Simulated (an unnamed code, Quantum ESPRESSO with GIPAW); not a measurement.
# Solid-state NMR of BN by GIPAW

The task is to compute the NMR parameters of BN site by site.

Main program and level: Quantum ESPRESSO with GIPAW 8.0dev (patched build); DFT, PBEsol, plane-wave PAW (pslibrary 1.0.0 recipes), scalar-relativistic, GIPAW; a patched development version of the program.

### 1. Starting point

The structure is trigonal, space group R3m (No. 160). The conventional cell has a = 2.504 Å, b = 2.504 Å, c = 10.465 Å, α = 90.00°, β = 90.00°, γ = 120.00°. Nearest to N lie 3 B at 1.45 Å. Nearest to B lie 3 N at 1.45 Å. Farther neighbours and most contacts between anions are not listed.

The cell is a computed entry of the Materials Project; it need not be the form that is stable at ambient conditions.

This structure had its atoms and cell relaxed beforehand (DFT, PBEsol, plane-wave PAW, default files (PAW set soft_2), scalar-relativistic, the unnamed code), starting from the database entry, since shieldings follow bond lengths closely.

### 2. Self-consistent run

The shielding is a linear response of the occupied states, which this run provides. It is converged far beyond what an energy needs, since the response uses the wavefunctions themselves. No empty states are asked for: the response is solved without them. The mesh has a spacing of 0.30 Å⁻¹ at most. The PAW files were made with ld1.x from the pslibrary 1.0.0 recipes, with GIPAW reconstruction switched on.

File scf.in:

```
&control
  calculation = 'scf'
  prefix = 'x'
  outdir = './tmp/'
  pseudo_dir = './'
/
&system
  ibrav = 0
  nat = 2
  ntyp = 2
  ecutwfc = 55
  ecutrho = 340
  nbnd = 4
/
&electrons
  conv_thr = 1.0d-10
  mixing_beta = 0.7
  electron_maxstep = 100
/
ATOMIC_SPECIES
  N 14.007 N.pbesol-n-kjpaw_psl.1.0.0-gipaw.UPF
  B 10.810 B.pbesol-n-kjpaw_psl.1.0.0-gipaw.UPF
CELL_PARAMETERS angstrom
  1.25210299 0.72290200 3.48830018
  -1.25210299 0.72290200 3.48830018
  0.00000000 -1.44580400 3.48830018
ATOMIC_POSITIONS crystal
  N 0.66718826 0.66718826 0.66718826
  B 0.00037874 0.00037874 0.00037874
K_POINTS automatic
  10 10 10 0 0 0
```

The run is started by

```
> mpirun -np 4 pw.x -nk 4 -in scf.in > scf.out
```

Output:

```text
[...]
as large as its charge; the limit is 4.5
     Functions over the limit replaced by smooth ones with the moment of the charge, as mend_augmentation asks: 2
     This moves results (see INPUT_PW). Waves and levels in the save fit builds from 8.0dev_s219 on
     using ibrav=0 with symmetry is DISCOURAGED, use correct ibrav instead

     bravais-lattice index     =            0
     lattice parameter (alat)  =       7.1357  a.u.
     unit-cell volume          =     127.8442 (a.u.)^3
     number of atoms/cell      =            2
     number of atomic types    =            2
     number of electrons       =         8.00
     number of Kohn-Sham states=            4
     kinetic-energy cutoff     =      55.0000  Ry
     charge density cutoff     =     340.0000  Ry
     scf convergence threshold =      1.0E-10
     mixing beta               =       0.7000
     number of iterations used =            8  plain     mixing
     Exchange-correlation= SLA-PW-PSX-PSC
                           (   1   4  10   8   0   0   0)
[...]
N                 5.00    14.00700     N ( 1.00)
     B                 3.00    10.81000     B ( 1.00)

      6 Sym. Ops. (no inversion) found
[...]
number of k points=   116

     Number of k-points >= 100: set verbosity='high' to print them.

     Dense  grid:    13515 G-vectors     FFT dimensions: (  45,  45,  45)

     Smooth grid:     7009 G-vectors     FFT dimensions: (  36,  36,  36)

     Check: negative core charge=   -0.000006

     Initial potential from superposition of free atoms

     starting charge       7.9997, renormalised to       8.0000
     Starting wfcs are    8 randomized atomic wfcs

     Self-consistent Calculation

     iteration #  1     ecut=    55.00 Ry     beta= 0.70
     Davidson diagonalization with overlap
     ethr =  1.00E-02,  avg # of iterations =  2.0

     total energy              =     -39.06232808 Ry
     estimated scf accuracy    <       0.39231684 Ry

     iteration #  2     ecut=    55.00 Ry     beta= 0.70
     Davidson diagonalization with overlap
     ethr =  4.90E-03,  avg # of iterations =  2.6

     total energy              =     -39.17547124 Ry
     estimated scf accuracy    <       0.16354865 Ry

     iteration #  3     ecut=    55.00 Ry     beta= 0.70
     Davidson diagonalization with overlap
     ethr =  2.04E-03,  avg # of iterations =  2.0

     total energy              =     -39.19659549 Ry
     estimated scf accuracy    <       0.00338414 Ry

[...]
total energy              =     -39.19927250 Ry
[...]
iteration # 14     ecut=    55.00 Ry     beta= 0.70
     Davidson diagonalization with overlap
     ethr =  1.49E-11,  avg # of iterations =  1.9

     total energy              =     -39.19927250 Ry
     estimated scf accuracy    <          3.1E-09 Ry

     iteration # 15     ecut=    55.00 Ry     beta= 0.70
     Davidson diagonalization with overlap
     ethr =  1.49E-11,  avg # of iterations =  2.5

     End of self-consistent calculation
     [one-electron energies left out]

!    total energy              =     -39.19927250 Ry
     total all-electron energy =      -158.766908 Ry
     estimated scf accuracy    <          1.3E-12 Ry

     The total energy is the sum of the following terms:
     one-electron contribution =      -9.56090570 Ry
     hartree contribution      =       8.95353409 Ry
     xc contribution           =      -8.71570847 Ry
     ewald contribution        =     -17.27014567 Ry
     one-center paw contrib.   =     -12.60604675 Ry

     convergence has been achieved in  15 iterations
[...]
JOB DONE.
```

It converged in 15 cycles to an estimated accuracy of 1e-12 Ry, on 116 irreducible k-points.

### 3. Magnetic response

A uniform field breaks periodicity, so gipaw.x applies it as a wave of small q and takes the limit. It solves for the first-order states, builds the induced current and gets the field at each nucleus by Biot–Savart; the PAW spheres add what the smooth waves miss near the nuclei. pawproj makes the reconstruction use the PAW data sets' own projectors.

File nmr.in:

```
&inputgipaw
  job = 'nmr'
  prefix = 'x'
  tmp_dir = './tmp/'
  restart_mode = 'from_scratch'
  verbosity = 'low'
  q_gipaw = 0.01
  spline_ps = .true.
  conv_threshold = 1.0d-14
  use_nmr_macroscopic_shape = .false.
  pawproj(1) = .true.
  pawproj(2) = .true.
/
```

The run is started by

```
> mpirun -np 4 gipaw.x -in nmr.in > nmr.out
```

Output:

```text
[banner, memory and clock lines left out]
[a note of our patched build left out]

     Parallelizing q-star over 1 images

     IMPORTANT: XC functional enforced from input :
     Exchange-correlation= PBESOL
                           (   1   4  10   8   0   0   0)
     Any further DFT definition will be discarded
     Please, verify this is what you really want

     In N.pbesol-n-kjpaw_psl.1.0.0-gipaw.UPF the largest augmentation function (projectors 1 and 4, L = 1) is 9.4 times
     as large as its charge; the limit is 4.5
     Functions over the limit replaced by smooth ones with the moment of the charge, as in the saved run: 2

     Check: negative core charge=   -0.000006
[...]
WARNING: some symmetry operations do not permute x, y and z, so the susceptibility and the shape term are
     wrong: all shieldings move alike (in wurtzite BN nosym gave 13 and 6 ppm more at 3 and 6 points an axis).
     Run pw.x with nosym, and raise the mesh until the susceptibility stays

     alpha_pv=     35.4214 eV

     spline_ps is .false., expect some extrapolation errors

     q-space interpolation up to    66.00 Rydberg

     GIPAW job: nmr
     NMR macroscopic correction: no
[...]
Computing the magnetic susceptibility     isolve=0    ethr=  0.1000E-13
     Starting from scratch
     k-point #    1 of   116      pool #  1
[...]
End of magnetic susceptibility calculation

     f-sum rule (1st term):
            -7.7926          0.0000          0.0000
            -0.0000         -7.7926          0.0000
            -0.0000          0.0000         -7.7883

     f-sum rule (2nd term):
            -0.1088         -0.0000         -0.0000
             0.0000         -0.1088          0.0000
            -0.0000         -0.0000         -0.1128

     f-sum rule (should be    -7.9008):
            -7.9014          0.0000          0.0000
            -0.0000         -7.9014          0.0000
            -0.0000          0.0000         -7.9012

[... susceptibilities left out ...]
     Contributions to the NMR chemical shifts: -------------------------------

     Macroscopic shape contribution in ppm:                    0.00
             0.0000          0.0000          0.0000
             0.0000          0.0000          0.0000
             0.0000          0.0000          0.0000

     Core contribution in ppm:

     Atom  1  N   pos: ( -0.000000  0.000000  1.849036)  core sigma:         235.22
     Atom  2  B   pos: ( -0.000000  0.000000  0.001050)  core sigma:         164.77

     Bare contribution in ppm:

     Atom  1  N   pos: ( -0.000000  0.000000  1.849036)  bare sigma:           0.02
[...]
Atom  2  B   pos: ( -0.000000  0.000000  0.001050)  bare sigma:         -63.99
[...]
Diamagnetic contribution in ppm:

     Atom  1  N   pos: ( -0.000000  0.000000  1.849036)  dia sigma:           7.39
[...]
Atom  2  B   pos: ( -0.000000  0.000000  0.001050)  dia sigma:           3.36
[...]
Paramagnetic contribution in ppm:

     Atom  1  N   pos: ( -0.000000  0.000000  1.849036)  para sigma:         -86.15
[...]
Atom  2  B   pos: ( -0.000000  0.000000  0.001050)  para sigma:         -41.49
[...]
Paramagnetic US occ-occ contribution in ppm:

     Atom  1  N   pos: ( -0.000000  0.000000  1.849036)  para_oo sigma:          -0.41
[...]
Atom  2  B   pos: ( -0.000000  0.000000  0.001050)  para_oo sigma:          -0.28
[...]
Paramagnetic US L_R Q_R contribution in ppm:

     Atom  1  N   pos: ( -0.000000  0.000000  1.849036)  para_lq sigma:         -49.71
[...]
Atom  2  B   pos: ( -0.000000  0.000000  0.001050)  para_lq sigma:          -3.55
[...]
Total NMR chemical shifts in ppm: ---------------------------------------
     (adopting the Simpson convention for anisotropy and asymmetry)-----------

     Atom  1  N   pos: ( -0.000000  0.000000  1.849036)  Total sigma:         106.36
            31.8814          0.0000         -0.0000
            -0.0000         31.8814          0.0000
            -0.0000          0.0000        255.3245

     N       1    anisotropy:    223.44    eta:    0.0000
[...]
Atom  2  B   pos: ( -0.000000  0.000000  0.001050)  Total sigma:          58.82
            46.4576         -0.0000         -0.0000
             0.0000         46.4576          0.0000
             0.0000         -0.0000         83.5467

     B       2    anisotropy:     37.09    eta:    0.0000
[...]
```

The f-sum rule is met to 6.0e-4 of 7.9 (0.008 %). Converged shieldings require that this miss be small, but a small miss does not prove them. gipaw.x warns that with these symmetry operations the susceptibility and the shape term are unreliable; the other terms are not touched. This build smooths some augmentation functions of the files as it reads them, which, it says, moves results; by how much was not measured here.

From the symmetric part of each tensor, with principal values σ11 ≤ σ22 ≤ σ33: σ_iso is their mean, the span is σ33 − σ11 and the skew 3(σ_iso − σ22)/span. (gipaw.x prints an anisotropy in another convention.)

| site | atom no. | atoms in cell | σ_iso (ppm) | span (ppm) | skew |
| --- | --- | --- | --- | --- | --- |
| N | 1 | 1 | 106.4 | 223.4 | 1.00 |
| B | 2 | 1 | 58.8 | 37.1 | 1.00 |

The macroscopic shape term is switched off. For a spherical sample the valence susceptibility of this run would add about 9 ppm to every site, a rough estimate, since the susceptibility converges slowly and lacks part of the PAW terms, above all in hexagonal and trigonal cells. Differences within the crystal don't depend on it, but shieldings of different compounds can't be compared to better than a few ppm without it.

An axis of order three or more runs through N and B, so two principal values coincide and the skew is ±1. In this run the largest span is that of N (site symmetry 3m), with principal values 31.9, 31.9 and 255.3 ppm.

How the isotropic values are made up (ppm). The core part is that of the free atom's core; bare is the current of the smooth valence states; the last two are what the PAW spheres add to the diamagnetic and the paramagnetic current:

| site | core | bare | reconstruction, dia | reconstruction, para |
| --- | --- | --- | --- | --- |
| N | 235.2 | 0.0 | 7.4 | -136.3 |
| B | 164.8 | -64.0 | 3.4 | -45.3 |

### 4. Electric field gradients

11B and 14N have a quadrupole moment, which couples to the field gradient and broadens the lines. The gradient is a property of the ground-state density and needs no response; it is taken from a second code that counts the whole PAW charge. C_Q = eQV_zz/h, with Q = 0.04059 barn for 11B, 0.02044 barn for 14N.

This step: DFT, PBEsol, plane-wave PAW, default files (PAW set soft_2), scalar-relativistic, field gradients (unnamed code), on the same atoms.

File input.yaml:

```yaml
crystal:
  lattice:
    - [1.2521029898, 0.7229019982, 3.4883001837]
    - [-1.2521029898, 0.7229019982, 3.4883001837]
    - [0.0, -1.4458039965, 3.4883001837]
  atoms:
    - { symbol: "N", position: [0.6671882648, 0.6671882648, 0.6671882648] }
    - { symbol: B, position: [0.0003787352, 0.0003787352, 0.0003787352] }
kpoints:
  mp_grid: { grid: [10, 10, 10] }
scf:
  occupations: { method: fixed }
hamiltonian:
  xc: pbesol
output:
  forces: false
  stress: false
  efg: { quadrupole_moments_barn: { "N": 0.02044, B: 0.04059 } }
```

The run is started by

```
> dft run input.yaml --threads 4 --pin off --max-ram 8192MiB --backend cpu --events-out ev --progress --plain --runs-dir out
```

Output:

```text
[... set-up, SCF cycles and energies left out ...]
--- PAW observables at the nuclei: V_zz in 10²¹ V/m², potentials from the cell's mean, atoms counted from 1 ---
  atom   1  N  V_zz =    -0.030829   η = 0.0000   by run symmetry: allowed   C_q = -0.0152 MHz
  atom   2  B  V_zz =    +2.773352   η = 0.0000   by run symmetry: allowed   C_q = +2.7219 MHz
[the lines on potentials at the nuclei are left out]
```

It took 0.65 s on 4 threads; peak memory 0.35 GiB; 2 s of CPU time.

The same from gipaw.x, job efg, which warns that it leaves out the neighbours' augmentation charge. V_zz in 10²¹ V/m²:

| site | unnamed code | gipaw.x | η_Q, first | η_Q, second |
| --- | --- | --- | --- | --- |
| N | -0.031 | 0.446 | 0.00 | 0.00 |
| B | 2.773 | 3.203 | 0.00 | 0.00 |

Among gradients over 0.05 the ratio is farthest from one on N, even in sign; the first column is used below.

Among nuclei of half-integer spin the second-order effect is largest for 11B on B (spin 3/2, C_Q 2.72 MHz): at 9.4 T it moves the centre of gravity of the MAS line by -11 ppm from δ_iso, and by a quarter of that at twice the field, by δ_Q = −(3/40)(C_Q/ν0)²(1 + η²/3)[I(I+1) − 3/4]/[I²(2I−1)²] × 10⁶ ppm with ν0 = 128.4 MHz.

### 5. Sites, surroundings and shifts

Covalently bonded atoms count as neighbours within 1.18 times the sum of their radii. Otherwise a cation's neighbours lie within 1.2 times its shortest bond (1.3 for large cations, each anion's radius taken off where they differ), and an anion's are the cations that count it.

| site | atom no. | atoms in cell | surroundings | bonds (Å) | σ_iso (ppm) | C_Q (MHz) | η_Q |
| --- | --- | --- | --- | --- | --- | --- | --- |
| N | 1 | 1 | bound to B3 | 1.446 | 106.4 | -0.02 | 0.00 |
| B | 2 | 1 | BN3 | 1.446 | 58.8 | 2.72 | 0.00 |

Simulated spectrum: 11B fast MAS, 9.4 T (128.4 MHz), central transition to second order, lines broadened by 0.5 ppm; the axis counts ppm from the isotropic position of B, as −Δσ; rigid lattice, with dipolar and J couplings and satellite transitions left out.

offset (ppm), intensity and a bar:
```
     -1.0       0.00 
     -2.0       0.00 
     -2.9       0.01 
     -3.8       0.47 ##############
     -4.2       1.00 ##############################
     -4.7       0.62 ###################
     -5.6       0.41 ############
     -6.6       0.33 ##########
     -7.4       0.29 #########
     -8.3       0.27 ########
     -9.3       0.26 ########
    -10.1       0.25 #######
    -11.1       0.24 #######
    -12.0       0.24 #######
    -12.9       0.25 #######
    -13.8       0.26 ########
    -14.7       0.28 ########
    -15.6       0.32 ##########
    -16.5       0.40 ############
    -17.4       0.75 #######################
    -17.4       0.75 ######################
    -18.4       0.06 ##
    -19.2       0.05 #
    -20.2       0.04 #
    -21.1       0.04 #
    -22.0       0.04 #
    -22.9       0.04 #
    -23.8       0.04 #
    -24.7       0.04 #
    -25.6       0.03 #
    -26.5       0.03 #
    -27.5       0.03 #
    -28.3       0.01 
    -29.2       0.00 
    -30.2       0.00 
    -31.0       0.00
```

Most prominent maxima (ppm: height): -4.2: 1.00, -17.4: 0.75.

### 6. Result

Each row names what was changed: the structure as given shows what the relaxation did; another mesh tests the sampling of the zone; another functional shows how far the paramagnetic term hangs on the exchange-correlation form; another cutoff tests the basis.

Changes of σ_iso (ppm) against the run above (PBEsol, cutoffs 55 and 340 Ry, mesh 10×10×10).

| run | f-sum miss | N | B |
| --- | --- | --- | --- |
| structure as given | 5.0e-4 | -0.8 | -0.1 |
| mesh 12×12×12 | 4.0e-4 | -0.0 | -0.0 |
| LDA | 5.0e-4 | -7.3 | -3.6 |
| BLYP | 5.0e-4 | -0.4 | -2.2 |
| mesh 7×7×7 (coarse on purpose) | 0.0060 | -0.1 | -0.0 |
| cutoffs 70 and 420 Ry | 3.0e-4 | +0.0 | +0.3 |

The largest move is -7.3 ppm, on N, from LDA.

### 7. What came out

```
11B shielding without shape term : 58.8 ppm
11B size of C_Q                  : 2.72 MHz
15N shielding without shape term : 106.4 ppm
14N size of C_Q                  : 0.02 MHz
```

**Reading.** 11B has one site (BN3), with isotropic shielding 58.8 ppm (shape term left out) and C_Q 2.72 MHz. A shift needs a reference, δ = σ_ref − σ, fixed on measured compounds; for 11B of this kind at this level too few were at hand, or they scattered too widely about a line, so none is given. Going to mesh 12×12×12 changes no isotropic shielding by more than 0.0018 ppm, so the main run is converged in that respect. Going to cutoffs 70 and 420 Ry changes no isotropic shielding by more than 0.27 ppm, so the main run is converged in that respect. The run with mesh 7×7×7 is off by 0.012 ppm on B, and by 0.06 ppm at most. The largest change with the functional is 7.3 ppm in absolute shielding; part of that drops out once each functional has its own reference line. This build of gipaw.x prints that it is not audited and that its numbers are no references by themselves. It also reports spline_ps as false although the input sets it; why was not traced.

[Banner, clock, file and message-heading lines were taken out of the pw.x and gipaw.x logs.]

[Logs are printed without paths, hosts, clocks, repeated set-up lines and the standing remarks that a program may print on its own settings, such as how far it seeks lower states.]

[Hosts, paths, dates, database ids (printed as entryN), source tags and the programs' standing remarks are cut or masked in the printed files.]

[Where no reference line passes its bar on scatter, no shift is given, so a measured shift of this compound may stand uncompared.]
